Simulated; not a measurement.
## Screening in SiC (P6_3mc)

Wanted: ε∞ of SiC (P6_3mc) from perturbation theory, a sum over states and the RPA step of G0W0, with cost.

Calculated with an electronic-structure code; linear response on r2SCAN, plane waves, PAW.

This is a report of a sequence of runs, with most program output left out.

### Step 1. The structure

It takes space group P6_3mc (No. 186, hexagonal). The conventional cell has a = 3.079 Å, b = 3.079 Å, c = 20.146 Å, α = 90.00°, β = 90.00°, γ = 120.00°. Nearest to Si lie 4 C at 1.88 to 1.89 Å. Nearest to C lie 4 Si at 1.88 to 1.89 Å. C has 4 Si at 1.88 to 1.89 Å nearest. Farther neighbours are not listed.

The cell and positions come from the Crystallography Open Database and are kept as given unless a step says otherwise. The default PAW set here is soft_2. Its files were made with PBE.

### Step 2. Response to a homogeneous field

ε∞ sets how strongly the crystal screens. Perturbation theory gives it with local fields and without a sum over empty bands.

This step: dielectric response by perturbation theory, r2SCAN, plane waves, PAW.

Input file input.yaml:

```yaml
crystal:
  lattice:
    - [3.079, 0.0, 0.0]
    - [-1.5395, 2.6664922183, 0.0]
    - [0.0, 0.0, 20.146]
  atoms:
    - { symbol: Si, position: [0.3333333333, 0.6666666667, 0.25] }
    - { symbol: Si, position: [0.6666666667, 0.3333333333, 0.75] }
    - { symbol: Si, position: [0.3333333333, 0.6666666667, 0.625] }
    - { symbol: Si, position: [0.6666666667, 0.3333333333, 0.125] }
    - { symbol: Si, position: [0.0, 0.0, 0.0] }
    - { symbol: Si, position: [0.0, 0.0, 0.5] }
    - { symbol: Si, position: [0.3333333333, 0.6666666667, 0.875] }
    - { symbol: Si, position: [0.6666666667, 0.3333333333, 0.375] }
    - { symbol: C, position: [0.3333333333, 0.6666666667, 0.969] }
    - { symbol: C, position: [0.6666666667, 0.3333333333, 0.469] }
    - { symbol: C, position: [0.0, 0.0, 0.094] }
    - { symbol: C, position: [0.0, 0.0, 0.594] }
    - { symbol: C, position: [0.3333333333, 0.6666666667, 0.344] }
    - { symbol: C, position: [0.6666666667, 0.3333333333, 0.844] }
    - { symbol: C, position: [0.3333333333, 0.6666666667, 0.719] }
    - { symbol: C, position: [0.6666666667, 0.3333333333, 0.219] }
kpoints:
  mp_grid: { grid: [9, 9, 2] }
hamiltonian:
  xc: r2scan
scf:
  occupations: { method: fixed }
dielectric: {}
```

The run is started by

```console
> dft run input.yaml --threads 3 --pin off --max-ram 92160MiB --backend cuda --events-out ev --progress --plain --runs-dir out --devices 1 --max-vram 13GiB  # rebuilt from the run's record
```

It took 72 s on 1 × NVIDIA H100 80GB HBM3 (shared by 6 runs) with 3 threads of AMD EPYC 7R13 (Zen 3), shared host; peak memory 3.6 GiB; 2.4 min of CPU time.

Numbers from this step:

* stated error of ε∞: 0.055

One over ε∞ averages 0.15, under the quarter of exact exchange in PBE0, which by this rule of thumb may open the gap too far.

High-frequency dielectric tensor:

```
6.53 0.00 0.00
0.00 6.53 0.00
0.00 0.00 6.71
```

Born effective charge (e), principal values of the symmetric part by kind of site:

```
atom  atoms with these values    low  middle   high   mean
 Si1                        2   2.61    2.70   2.70   2.67
 Si3                        4   2.72    2.72   2.78   2.74
 Si7                        2   2.71    2.71   2.86   2.76
  C9                        2  -2.74   -2.71  -2.71  -2.72
 C11                        2  -2.78   -2.72  -2.72  -2.74
 C13                        2  -2.72   -2.72  -2.70  -2.72
 C15                        2  -2.79   -2.69  -2.69  -2.73
```

In full for C11:

```
-2.72  0.00  0.00
 0.00 -2.72  0.00
 0.00  0.00 -2.78
```

### Step 3. Independent-particle spectrum

The independent-particle spectrum shows where the oscillator strength lies, before excitons and local fields.

This step: independent-particle optics on r2SCAN, plane waves, PAW.

Changes to input.yaml since step 2:

```diff
@@ -23,3 +23,3 @@
 kpoints:
-  mp_grid: { grid: [9, 9, 2] }
+  mp_grid: { grid: [12, 12, 2] }
 hamiltonian:
@@ -28,2 +28,4 @@
   occupations: { method: fixed }
-dielectric: {}
+  n_extra_bands: 113
+output:
+  optics: { e_range: [0, 25], de: 0.1, sigma: 0.2 }
```

Run time: 88 s. Hardware: 1 × NVIDIA H100 80GB HBM3 (shared by 6 runs) with 3 threads; peak memory 3.6 GiB; 1.9 min of CPU time.

This step gave:

| Property | Result |
| --- | --- |
| ε∞ without local fields (xx, yy, zz) | 6.553, 6.553, 6.723 |
| electrons in the f-sum (xx, yy, zz) | 58.45, 58.45, 58.39 |
| bands in the explicit sum (the static value is completed to all bands) | 145 |

The sum gives ε∞ = 6.55 and 6.72 without local fields.

The ε₂ has structure finer than the step of the table below, so its rows give means over 1 eV, whole bins alone (the curve runs from 0 to 25 eV). Peaks (eV: height): xx=yy 7.5: 19.0; zz 7.5: 15.9, 8.5: 15.9.

Independent particles, no local fields, Gaussian width 0.2 eV. Table of ε₂ by photon energy; means over each step:

```csv
photon energy (eV),xx=yy,zz
2,0,0
3,0.00228,0.00222
4,0.152,0.764
5,0.858,2.09
6,5.89,5.93
7,15.2,13.8
8,14.1,14.5
9,12.2,13.0
10,8.16,7.75
11,4.87,4.50
12,3.32,3.21
13,2.45,2.49
14,1.80,1.78
15,1.33,1.33
16,1.04,1.02
17,0.768,0.748
18,0.543,0.531
19,0.429,0.435
20,0.333,0.338
21,0.238,0.263
22,0.199,0.215
23,0.186,0.191
24,0.218,0.208
```

The loss function has structure finer than the step of the table below, so its rows give means over 1 eV, whole bins alone (the curve runs from 0 to 25 eV). Peaks (eV: height): xx=yy 22.7: 5.72; zz 22.8: 5.39.

Independent particles, no local fields, Gaussian width 0.2 eV. Loss function against photon energy; means over each step:

| photon energy (eV) | xx=yy | zz |
| --- | --- | --- |
| 3 | 3.6e-5 | 3.0e-5 |
| 4 | 0.00192 | 0.00843 |
| 5 | 0.00584 | 0.0155 |
| 6 | 0.0221 | 0.0262 |
| 7 | 0.0405 | 0.0457 |
| 8 | 0.0722 | 0.0656 |
| 9 | 0.0793 | 0.0721 |
| 10 | 0.0920 | 0.0894 |
| 11 | 0.118 | 0.122 |
| 12 | 0.151 | 0.161 |
| 13 | 0.181 | 0.185 |
| 14 | 0.219 | 0.220 |
| 15 | 0.261 | 0.260 |
| 16 | 0.321 | 0.320 |
| 17 | 0.370 | 0.371 |
| 18 | 0.480 | 0.499 |
| 19 | 0.684 | 0.723 |
| 20 | 0.957 | 1.02 |
| 21 | 1.73 | 1.77 |
| 22 | 3.65 | 3.38 |
| 23 | 5.04 | 5.03 |
| 24 | 3.53 | 3.72 |

Independent particles, no local fields, Gaussian width 0.2 eV. Table of ε₁ by photon energy:

```
photon energy (eV)   xx=yy      zz
                 0    6.54    6.71
                 1    6.63    6.81
                 2    6.92    7.15
                 3    7.53    7.88
                 4    8.72    9.45
                 5    11.3    11.4
                 6    14.9    13.4
                 7    11.6    9.82
                 8   0.472    3.08
                 9   -1.25   -3.23
                10   -4.81   -5.34
                11   -4.24   -4.04
                12   -3.37   -3.06
                13   -2.78   -2.74
                14   -2.24   -2.22
                15   -1.83   -1.86
                16   -1.47   -1.48
                17   -1.22   -1.22
                18  -0.917  -0.880
                19  -0.669  -0.642
                20  -0.497  -0.479
                21  -0.289  -0.289
                22  -0.129  -0.140
                23  0.0387  0.0183
                24   0.114   0.120
                25   0.175   0.165
```

### Step 4. RPA screening from the G0W0 run

G0W0 replaces the xc potential by the self-energy, built once from these orbitals. Only a window of levels is corrected, while the sums run over the empty bands that the input names.

This step: G0W0 on r2SCAN, plane waves, PAW.

Changes to input.yaml since step 3:

```diff
@@ -23,3 +23,3 @@
 kpoints:
-  mp_grid: { grid: [12, 12, 2] }
+  mp_grid: { grid: [6, 6, 2] }
 hamiltonian:
@@ -28,4 +28,7 @@
   occupations: { method: fixed }
-  n_extra_bands: 113
-output:
-  optics: { e_range: [0, 25], de: 0.1, sigma: 0.2 }
+gw:
+  n_empty_bands: 907
+  ecut_chi: 180.0
+  qp_bands: [v4, c4]
+  qp_kpoints: band_edges
+  screening: { model: contour_deformation }
```

Run time: 2.9 min. Hardware: 1 × NVIDIA H100 80GB HBM3 (shared by 6 runs) with 3 threads; peak memory 4.2 GiB.

This step gave:

| Item | Value |
| --- | --- |
| bands summed | 939 |
| RPA ε∞ on this mesh (eigenvalues) | 6.158, 6.313, 6.313 |
| plane waves in the screening matrix | 927 |
| G0W0 gap on the mesh | 2.814 eV |
| k of the valence top | 0, 0, 0 |
| k of the conduction bottom | 0, -0.5, 0 |
| starting gap on the mesh | 2.136 eV |
| least direct G0W0 gap on the computed points | 4.019 eV |

The gap on the mesh goes from 2.14 eV to 2.81 eV, a correction of +0.68 eV. Between the two edge states, bare exchange in place of the xc potential would open the gap by 6.44 eV, and correlation takes back 5.76 eV.

Mean over the mesh in bins of 0.25 1/Å. The static inverse dielectric function, diagonal by length of q+G:

length of q+G (Å⁻¹), static inverse dielectric function, diagonal and a bar from the least value:
```
     0.23      0.177 
     0.50      0.214 #
     0.78      0.269 ###
     1.03      0.323 #####
     1.25      0.377 #######
     1.51      0.440 ##########
     1.77      0.502 ############
     2.01      0.558 ##############
     2.25      0.607 ################
     2.50      0.659 ##################
     2.77      0.707 ####################
     3.00      0.745 #####################
     3.25      0.778 ######################
     3.51      0.810 #######################
     3.76      0.838 ########################
     4.00      0.861 #########################
     4.25      0.883 ##########################
     4.50      0.903 ###########################
     4.76      0.920 ############################
     5.00      0.935 ############################
     5.25      0.947 #############################
     5.50      0.957 #############################
     5.76      0.966 #############################
     6.00      0.972 #############################
     6.25      0.978 ##############################
     6.51      0.983 ##############################
     6.75      0.986 ##############################
```

### Step 5. The values together

Times are wall times on 1 × NVIDIA H100 80GB HBM3 (shared by 6 runs) with 3 threads of AMD EPYC 7R13 (Zen 3), shared host, good to a factor of about two.

```csv
method,mesh,"ε∞, low",middle,high,mean,time
perturbation theory (local fields and xc kernel),9×9×2 (response on 200 points),6.53,6.53,6.71,6.59,72 s
sum over states (no local fields),12×12×2,6.55,6.55,6.72,6.61,88 s
"RPA with local fields, on the GW mesh",6×6×2,6.16,6.31,6.31,6.26,2.9 min
```

### Step 6. Results

```
perturbation theory (local fields and xc kernel) : 6.53, 6.53, 6.71
sum over states (no local fields)                : 6.55, 6.55, 6.72
RPA with local fields, on the GW mesh            : 6.16, 6.31, 6.31
```

Mean Born effective charge: Si1 2.67, Si3 2.74, Si7 2.76, C9 -2.72, C11 -2.74, C13 -2.72 e. The ε₂ (xx=yy) has its highest peak at 7.5 eV. The loss function (xx=yy) has its highest peak at 22.7 eV. The sum without local fields gives 6.61 in the mean against 6.59 by perturbation theory; local fields lower ε∞ and the xc kernel gives part of it back, though the sum also carries the error of its own mesh. The RPA values on the 6×6×2 mesh average 0.95 times those of perturbation theory (means 6.26 and 6.59). Without the xc kernel RPA should lie a little lower, as the mean does. r2SCAN usually puts the gap too low, which tends to raise ε∞. Ions are clamped, so the lattice part of the static constant is not in these numbers.

[Paths, hosts, dates, memory and timing lines, banners, echoed tables and standing remarks are left out of the program output.]

[Logs are printed without paths, hosts, clocks, repeated set-up lines and the standing remarks that a program may print on its own settings, such as how far it seeks lower states.]

[Runs of the session that timed out or met a known fault of the program may be left out.]

[Cells called generated may have been cut or substituted from an entry of the Crystallography Open Database or the Materials Project.]

[Hosts, paths, dates, database ids (printed as entryN), source tags and the programs' standing remarks are cut or masked in the printed files.]
